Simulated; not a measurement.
# YSi2 with a Si vacancy: unfolded bands, part 2 of 3

How much of the parent's band structure survives the defect in YSi2 with a Si vacancy?

DFT, PBEsol, plane-wave PAW, default files, scalar-relativistic.

So far. Step 2 (The host crystal): Forces of up to 0.13 eV/Å remain, so this geometry is not at rest at this level. At -2.3 GPa the cell is away from the equilibrium volume of this level: left free, it would shrink.

### Step 4. Unfolding onto the small cell

The supercell folds the bands of 4 small cells together. Projecting each state on the small cell's wave vectors undoes that and gives the initial-state part of what angle-resolved photoemission maps, without matrix elements.

input.yaml

```yaml
crystal:
  lattice:
    - [-0.1036548312, -2.8057498162, -7.3141666149]
    - [-5.6139093014, -5.6114996324, 0.0]
    - [-2.8069546507, 8.4172494486, 0.0]
  atoms:
    - { symbol: "Y", position: [0.7561541105, 0.4711388771, 0.3104453204] }
    - { symbol: "Y", position: [0.7509497968, 0.9630526636, 0.3098706919] }
    - { symbol: "Y", position: [0.7522849302, 0.2147896782, 0.8163675966] }
    - { symbol: "Y", position: [0.7507180276, 0.7251051476, 0.8152329785] }
    - { symbol: "Y", position: [0.2552257189, 0.781603815, 0.1890431614] }
    - { symbol: "Y", position: [0.2446415323, 0.2806206606, 0.1832117778] }
    - { symbol: "Y", position: [0.2410122312, 0.5344562353, 0.6884969706] }
    - { symbol: "Y", position: [0.2497940264, 0.0316909304, 0.6882612982] }
    - { symbol: Si, position: [0.9190053804, 0.5768580396, 0.1098827034] }
    - { symbol: Si, position: [0.9186902015, 0.0731991605, 0.1081495219] }
    - { symbol: Si, position: [0.8825534479, 0.3235481946, 0.5910583526] }
    - { symbol: Si, position: [0.9066096506, 0.8225932902, 0.59777073] }
    - { symbol: Si, position: [0.1046508487, 0.6781636895, 0.4026345482] }
    - { symbol: Si, position: [0.0946381686, 0.1787238237, 0.4054401022] }
    - { symbol: Si, position: [0.0740887092, 0.4246439657, 0.8856897768] }
    - { symbol: Si, position: [0.0845203269, 0.9261020878, 0.8933154539] }
    - { symbol: Si, position: [0.5864400967, 0.6079093186, 0.0141938742] }
    - { symbol: Si, position: [0.587707743, 0.1199542738, 0.0295967491] }
    - { symbol: Si, position: [0.5727594144, 0.8648537643, 0.5191054084] }
    - { symbol: Si, position: [0.4373959011, 0.605883031, 0.4844552197] }
    - { symbol: Si, position: [0.429240466, 0.1569374769, 0.483067085] }
    - { symbol: Si, position: [0.4030826775, 0.3873679777, 0.9755005195] }
    - { symbol: Si, position: [0.4127044237, 0.8869183832, 0.9777124597] }
kpoints:
  mp_grid: { grid: [4, 4, 4] }
scf:
  occupations: { method: fermi_dirac, width: 0.05 }
  n_extra_bands: 24
hamiltonian:
  xc: pbesol
  pseudopotentials: { kind: paw }
output:
  forces: true
  stress: true
  dos:
    projected:
      site_lists:
        "Y": [0, 1, 2, 3, 4, 5, 6, 7]
        Si: [8, 9, 10, 11, 12, 13, 14, 15, 16, 17, 18, 19, 20, 21, 22]
    de: 0.05
    e_range: [-30, 12]
    method: { smearing: { sigma: 0.1, scheme: gaussian } }
  eigenstates:
    kpoints:
      - [0.0, 0.0, 0.0]
      - [-0.125, 0.0, 0.0]
      - [-0.25, 0.0, 0.0]
      - [-0.375, 0.0, 0.0]
      - [-0.5, 0.0, 0.0]
      - [0.4536953, -0.0926094, 0.1389141]
      # [... 35 more points ...]
      - [-0.125, 0.0, 0.25]
      - [-0.0625, 0.0, 0.125]
    e_range: [-9.0, 4.0]
    unfold: { supercell_matrix: [[0, -1, -1], [0, -2, 0], [-2, 1, 0]] }
```

Started as:

```sh
$ dft run input.yaml --threads 2 --pin off --max-ram 6144MiB --backend cpu --events-out ev --progress --plain --runs-dir out
```

Numbers of over 12 decimals in the logs are rounded to 6 here.

The log of the run:

```text
[...]
Crystal: 23 atoms, lattice volume = 460.828 Å³
Basis set: ecut = 420 eV, 8991 PW (Γ), exchange–correlation on 108×108×120 points (8 copies of the dense FFT grid, shifted against one another)
Bands: 98, of which v1, the nominal top of the filled ones, is band 74 counted from 1 (73 counted from 0)
Symmetry: 1 space group operations
[...]
k-points: 36 of 64 (time reversal used)
[...]
SCF iter   1: F=—  HF=-39698.166191 eV  |F-HF|=—  |Δ(HF+E_count)|=         —  Δρ=3.02e-3  dr2=1.31e-1  ethr=1.77e-3  ⟨swp⟩=6.2  Hψ=15730  notcnv=0  defer=141
[...]
SCF iter   7: F=-39698.130847 eV  HF=-39698.130847 eV  |F-HF|=5.56e-9  |Δ(HF+E_count)|=   4.95e-8  Δρ=1.29e-6  dr2=1.41e-8  ethr=6.76e-11  ⟨swp⟩=14.7  Hψ=16367  notcnv=0
SCF 1 converged in 7 iterations: F = -39698.130847 eV  dr2 = 1.41e-8
[...]
NSCF: frozen V_eff on 43 k-points
SCF converged after 7 iterations
Free energy (F): -39698.130847 eV
[...]
Internal energy: -39698.046477 eV  (E = F + TS)
E sigma→0 (E₀):  -39698.088662 eV
Entropy (-TS):   -0.084369 eV (-3.668 meV/atom)
Fermi energy:    10.293764 eV
[...]
--- Forces (eV/Å), atoms counted from 1 ---
  atom   1  Y     -0.00590017     0.00733481    -0.00934371
  atom   2  Y     -0.01775709     0.00292424    -0.02057649
  atom   3  Y     -0.00634311    -0.01033027    -0.00614396
  atom   4  Y      0.01185230    -0.00552813     0.00408631
  atom   5  Y      0.00440879     0.01553829    -0.01982156
  atom   6  Y      0.00514592     0.00591455     0.00044660
  atom   7  Y      0.01447877     0.00786530     0.00307463
  atom   8  Y      0.01301412    -0.00424692    -0.00143762
  atom   9  Si    -0.00627348     0.00761425     0.00992505
  atom  10  Si    -0.01528802     0.01947851     0.02125930
  atom  11  Si    -0.00353952    -0.00037146     0.00903002
  atom  12  Si     0.01055280    -0.00448374     0.00098833
  atom  13  Si     0.00066558     0.00471411     0.02931737
  atom  14  Si    -0.01843530     0.01997587     0.01120083
  atom  15  Si     0.02504270    -0.03066730    -0.01263459
  atom  16  Si     0.00151382    -0.01078534     0.00414212
  atom  17  Si     0.01833323    -0.01624425     0.01358082
  atom  18  Si    -0.01913372     0.01531610     0.01214338
  atom  19  Si    -0.02570285    -0.02175954    -0.02896193
  atom  20  Si     0.02812374     0.02738682    -0.01062367
  atom  21  Si    -0.01403870    -0.02156095     0.00472352
  atom  22  Si    -0.00209902    -0.00142801    -0.02049670
  atom  23  Si     0.00137999    -0.00665714     0.00612783
  max |Σ_I F_I| component: 5.85e-6 eV/Å
--- Stress (GPa, compression-positive) ---
       -3.646279       0.244076      -0.292500
        0.244076      -3.723753      -0.079251
       -0.292500      -0.079251      -6.358658
  P = ⅓ Tr σ = -4.5762 GPa (-45.762 kbar)
--- Band table (eV; the first three rows and the last of 36) ---
  k-point 0: bands = [... 70 lower, 9.3508, 9.4726, 9.6905, 10.0756, 10.1614, 10.3095, 10.4680, 10.8785, ... 20 higher]
  k-point 1: bands = [... 70 lower, 9.3172, 9.5503, 9.7442, 10.1055, 10.2339, 10.4156, 10.6938, 10.9973, ... 20 higher]
  k-point 2: bands = [... 70 lower, 9.4850, 9.6116, 9.8782, 10.2664, 10.3598, 10.4333, 10.5098, 10.6047, ... 20 higher]
  k-point 35: bands = [... 70 lower, 9.3790, 9.8764, 10.4960, 10.5849, 10.7877, 10.9209, 11.3049, 11.3296, ... 20 higher]
```

Run time: 4.3 min. Hardware: 2 threads of Arm Neoverse V2, shared host; peak memory 2 GiB; 8.5 min of CPU time.

Numbers from this step:

| Property | Result |
| --- | --- |
| pressure | -4.576 GPa |
| zero of energy | Fermi level |
| share of occupied states in no projected shell | 0.0084 of the occupied states in the window |
| DOS at the Fermi level | 10.35 states/eV/cell |

A(k,E), total over k along the path and E. Zero: Fermi level.

Values in eV⁻¹, 12 rows by 16 columns, each cell a mean:
```
3.95 4.37 3.23 3.29 1.93 1.56 1.29 0.99 2.31 3.35 1.75 0.99 1.40 2.02 2.13 3.05
2.03 2.54 1.83 1.81 0.68 0.63 1.12 1.00 1.45 2.11 1.21 1.10 0.94 1.73 2.38 2.39
1.37 0.75 1.14 0.62 1.27 1.23 0.96 1.51 1.91 1.30 2.01 1.19 1.16 1.58 1.59 1.24
1.47 0.66 1.01 0.39 0.45 0.46 0.69 1.47 2.14 2.01 2.11 1.20 0.55 0.98 1.68 1.93
2.30 2.45 1.56 1.25 0.55 0.43 0.71 1.24 1.13 1.89 0.91 1.26 0.64 2.38 1.85 2.09
1.95 1.75 1.59 1.63 1.86 1.85 1.91 1.33 1.81 2.03 1.69 1.43 1.88 0.73 1.20 1.88
1.42 1.25 1.18 1.37 1.87 2.00 1.56 1.33 1.44 1.54 1.37 1.38 1.85 1.23 1.41 1.43
0.44 0.41 1.04 1.52 1.56 1.56 1.61 1.33 0.99 0.42 1.18 1.36 1.45 1.24 0.76 0.54
0.22 0.55 0.51 0.44 0.40 0.41 0.49 0.89 0.31 0.16 0.49 0.85 0.38 0.38 0.59 0.17
0.16 0.79 1.07 1.02 0.40 0.30 0.46 0.35 0.13 0.12 0.15 0.44 0.50 0.64 0.34 0.12
0.27 0.35 0.23 0.56 1.14 1.13 0.71 0.28 0.20 0.12 0.24 0.34 0.81 0.28 0.37 0.13
0.56 0.10 0.11 0.18 0.39 0.48 0.75 0.93 0.73 0.69 0.73 0.95 0.68 0.76 0.59 0.70
```
Columns: k along the path (Å⁻¹) from 0 to 4.61 (not evenly spaced); rows upwards: E (eV) from -8.7 to 2.68.

Peaks of A(k,E) at the labelled points: for each region the eleven nearest the zero at most, each over 6 % of that point's highest, less those above the energy where the solved bands run out; weight and spread sum the levels within three half widths or 0.3 eV, so near peaks share levels. Peaks of the spectral function, the first 40 of 71 rows:

```
point  weight on  E (eV)  A (1/eV)  weight near the peak  rms spread of levels (eV)
    Γ      total    -8.4     1.011                 0.948                      0.187
    Γ      total    -3.1     2.245                 2.227                      0.308
    Γ      total   -2.66     1.706                 2.867                      0.432
    Γ      total   -2.06      3.73                 3.023                      0.196
    Γ      total   -0.92     2.469                  2.23                      0.293
    Γ      total   -0.14     2.083                 1.868                      0.264
    Γ      total    0.58     0.837                 0.614                      0.373
    Γ      total    1.42     2.456                 4.111                       0.27
    Γ      total    1.92     5.697                 5.105                      0.295
    Γ      total    2.38      3.51                 5.777                      0.318
    A      total    -6.2     1.666                 1.426                      0.225
    A      total   -5.78     1.036                 1.426                      0.225
    A      total    -4.8      0.43                 0.216                      0.178
    A      total    -3.1     2.181                 1.566                      0.172
    A      total   -2.06     3.594                 4.083                      0.245
    A      total   -1.82     3.682                 4.118                      0.243
    A      total   -0.78      0.65                 0.314                       0.28
    A      total   -0.16     0.649                 0.554                      0.407
    A      total     1.7     4.389                 6.153                      0.338
    A      total    2.24     6.074                  6.91                      0.335
    A      total    2.72     4.354                 5.887                      0.262
  I_2      total    -8.6     0.422                 0.302                      0.215
  I_2      total   -7.28     1.764                 1.387                      0.148
  I_2      total      -6     0.437                 0.294                       0.28
  I_2      total    -5.4     0.407                 0.295                      0.413
  I_2      total   -4.46     2.338                 1.852                        0.2
  I_2      total   -3.32     3.044                 2.298                      0.198
  I_2      total   -2.72     2.588                  2.78                      0.314
  I_2      total   -1.14     0.406                 0.234                       0.28
  I_2      total    0.18     1.944                 1.553                      0.181
  I_2      total    1.06     0.685                 0.395                      0.204
  I_2      total    2.34     2.221                 2.042                      0.219
    I      total    -8.6     0.422                 0.302                      0.215
    I      total   -7.28     1.764                 1.387                      0.148
    I      total      -6     0.437                 0.294                       0.28
    I      total    -5.4     0.407                 0.295                      0.413
    I      total   -4.46     2.338                 1.852                        0.2
    I      total   -3.32     3.044                 2.298                      0.198
    I      total   -2.72     2.588                  2.78                      0.314
    I      total   -1.14     0.406                 0.234                       0.28
```

The DOS has structure finer than the step of the table below, so its rows give means over 1 eV, whole bins alone (the curve runs from -24.5 to 2.48 eV). Peaks (eV: height): total -22.6: 181; Si 3p -4.4: 10.1, -3.4: 11.4, -2.1: 9.53, 0.9: 4.69; Y 4d -2.1: 5.65, 2.4: 11.6; Si 3s -10.3: 5.54, -9.7: 4.02, -8.6: 4.48, -8.1: 3.57; Y 5s -11.2: 0.802, -8.6: 0.250, -4.5: 0.677, 2.3: 1.86.

* holds the states left over by the projection beside any projected weight of its own. Table of DOS by E, zero at the Fermi level; means over each step; values in states/eV/cell:

```
E (eV)  total   Si 3p     Y 4d    Si 3s     Y 5s    Y 5p*  Y 4p
   -24      0       0        0        0        0        0     0
   -23   40.0   0.746   0.0711    0.129   0.0465        0  39.0
   -22   8.03  0.0980   0.0102  0.00951  0.00549        0  7.90
   -21      0       0        0        0        0        0     0
   -20      0       0        0        0        0        0     0
   -19      0       0        0        0        0        0     0
   -18      0       0        0        0        0        0     0
   -17      0       0        0        0        0        0     0
   -16      0       0        0        0        0        0     0
   -15      0       0        0        0        0        0     0
   -14      0       0        0        0        0        0     0
   -13      0       0        0        0        0        0     0
   -12  0.279  0.0104  0.00258    0.173   0.0900  0.00234     0
   -11   3.89   0.437    0.157     2.55    0.669   0.0821     0
   -10   6.61    1.26    0.693     4.15    0.334    0.162     0
    -9   4.99    1.36    0.709     2.71    0.119   0.0932     0
    -8   4.73    1.65    0.659     2.26   0.0961   0.0707     0
    -7   3.24    1.34    0.406     1.40   0.0519   0.0445     0
    -6   4.79    2.61    0.516     1.45    0.146   0.0610     0
    -5   5.94    4.18    0.674    0.617    0.371   0.0974     0
    -4   12.3    9.16     1.75    0.594    0.538    0.236     0
    -3   10.7    7.47     2.29    0.451    0.273    0.267     0
    -2   13.3    7.40     4.89    0.504    0.158    0.362     0
    -1   8.64    3.42     4.15    0.643   0.0908    0.337     0
     0   9.76    3.57     3.72     1.60    0.222    0.647     0
     1   12.7    4.04     5.64     1.40    0.483     1.10     0
```

Simulated valence spectra by photon energy, shown to 13 eV, since a deeper line would dwarf them at some energies; the 100 % can be that line's tail at the edge; this run's widths, added to any smearing of the DOS itself: Gaussian 0.3 eV, Lorentzian 0.1 eV. The intensity by binding energy, zero at the Fermi level; values in % of the maximum within 13 eV:

```
binding energy (eV)  21.2 eV  60 eV  600 eV  1486.7 eV  5950 eV
               -1.0    0.982  0.969    1.11       1.11    0.614
               -0.5     2.32   2.16    2.55       2.54     1.39
                0.0     35.4   33.1    39.6       40.3     23.2
                0.5     66.6   52.8    68.5       67.6     35.5
                1.0     73.2   48.8    66.5       60.1     23.7
                1.5     87.9   65.2    80.8       70.5     25.2
                2.0     99.7   94.7    98.8       84.1     29.6
                2.5     74.6   93.0    83.4       71.5     28.8
                3.0     41.0   71.2    54.2       46.6     21.5
                3.5     46.8   98.3    67.4       55.9     25.4
                4.0     37.5   93.5    61.4       53.2     28.6
                4.5     30.5   90.0    56.3       49.6     29.4
                5.0     14.9   44.4    29.9       29.3     21.0
                5.5     9.75   29.9    22.9       25.8     20.5
                6.0     14.6   50.8    38.8       45.3     37.6
                6.5     9.52   31.4    25.7       31.4     26.6
                7.0     10.3   33.5    28.9       36.5     31.9
                7.5     11.8   35.8    32.1       41.0     35.9
                8.0     17.8   53.1    48.7       63.0     55.8
                8.5     16.6   49.0    46.2       60.7     54.9
                9.0     13.8   40.3    38.9       51.9     47.2
                9.5     18.7   59.7    57.8       78.7     73.3
               10.0     15.5   58.0    56.4       79.3     77.0
               10.5     13.7   65.2    63.4       92.4     93.9
               11.0     4.77   35.1    33.9       51.6     56.5
               11.5        -   16.4    16.2       25.5     29.6
               12.0        -   1.83    1.92       2.99     3.24
               12.5        -  0.780   0.903       1.41     1.42
```

Maxima picked by a test of local sharpness, so broad peaks and shoulders can be missing; peaks within 0.45 eV of a curve's cut are left out. Valence peaks, by row, the first 40 of 52 rows:

```
photon energy (eV)  binding energy (eV)  height (% of the maximum within 13 eV)  main shell  its share (%)
              21.2                 10.3                                    16.5        Y 4d          68.84
              21.2                  9.6                                   18.84        Y 4d           76.6
              21.2                 8.55                                   17.26        Y 4d          79.01
              21.2                 8.05                                   18.16        Y 4d          78.95
              21.2                  6.9                                   10.65        Y 4d          76.96
              21.2                  5.9                                   14.86        Y 4d          75.34
              21.2                  3.5                                   47.17        Y 4d          85.18
              21.2                    2                                     100        Y 4d          93.98
              21.2                  1.4                                   88.89        Y 4d          95.76
                60                 22.6                                   947.3        Y 4p          98.03
                60                10.35                                   71.17       Si 3s          81.14
                60                  9.7                                   62.17       Si 3s           74.3
                60                 8.55                                   51.13       Si 3s          65.71
                60                 8.05                                   54.01       Si 3s          61.78
                60                  6.9                                   34.46       Si 3s          54.35
                60                 5.95                                   51.43       Si 3p          55.98
                60                  4.4                                   93.27       Si 3p          84.72
                60                 3.55                                   99.43       Si 3p          85.84
                60                  2.2                                     100       Si 3p          76.46
                60                  0.3                                   55.13       Si 3p          49.39
               600                 22.6                                    2946        Y 4p          99.62
               600                10.35                                   69.36       Si 3s          80.56
               600                  9.7                                   60.39       Si 3s          74.02
               600                  8.6                                   48.27       Si 3s          67.56
               600                 8.05                                   49.61       Si 3s           65.1
               600                  6.9                                    29.6       Si 3s          61.23
               600                 5.95                                    39.2       Si 3s          49.67
               600                 4.35                                   58.75       Si 3p          52.73
               600                 3.55                                   68.13       Si 3p          49.34
               600                  2.1                                     100        Y 4d          63.23
               600                  0.5                                   68.55        Y 4d          62.92
              1487                 22.6                                    5966        Y 4p          99.82
              1487                10.35                                     100       Si 3s          86.86
              1487                  9.7                                   83.12       Si 3s           83.6
              1487                  8.6                                   63.72       Si 3s          79.54
              1487                 8.05                                   64.19       Si 3s          78.19
              1487                  6.9                                    37.2       Si 3s          75.71
              1487                 5.95                                   45.58       Si 3s          66.39
              1487                 3.55                                   56.82        Y 4d          41.44
              1487                  2.1                                   84.84        Y 4d          64.37
```

[end of part 2 of 3]

[Logs are printed without paths, hosts, clocks, repeated set-up lines and the standing remarks that a program may print on its own settings, such as how far it seeks lower states.]

[Hosts, paths, dates, database ids (printed as entryN), source tags and the programs' standing remarks are cut or masked in the printed files.]

[Maps of the electrostatic potential energy from the program leave out the sawtooth potential of an applied field or a dipole correction, so their vacuum need not be flat; work functions include it.]
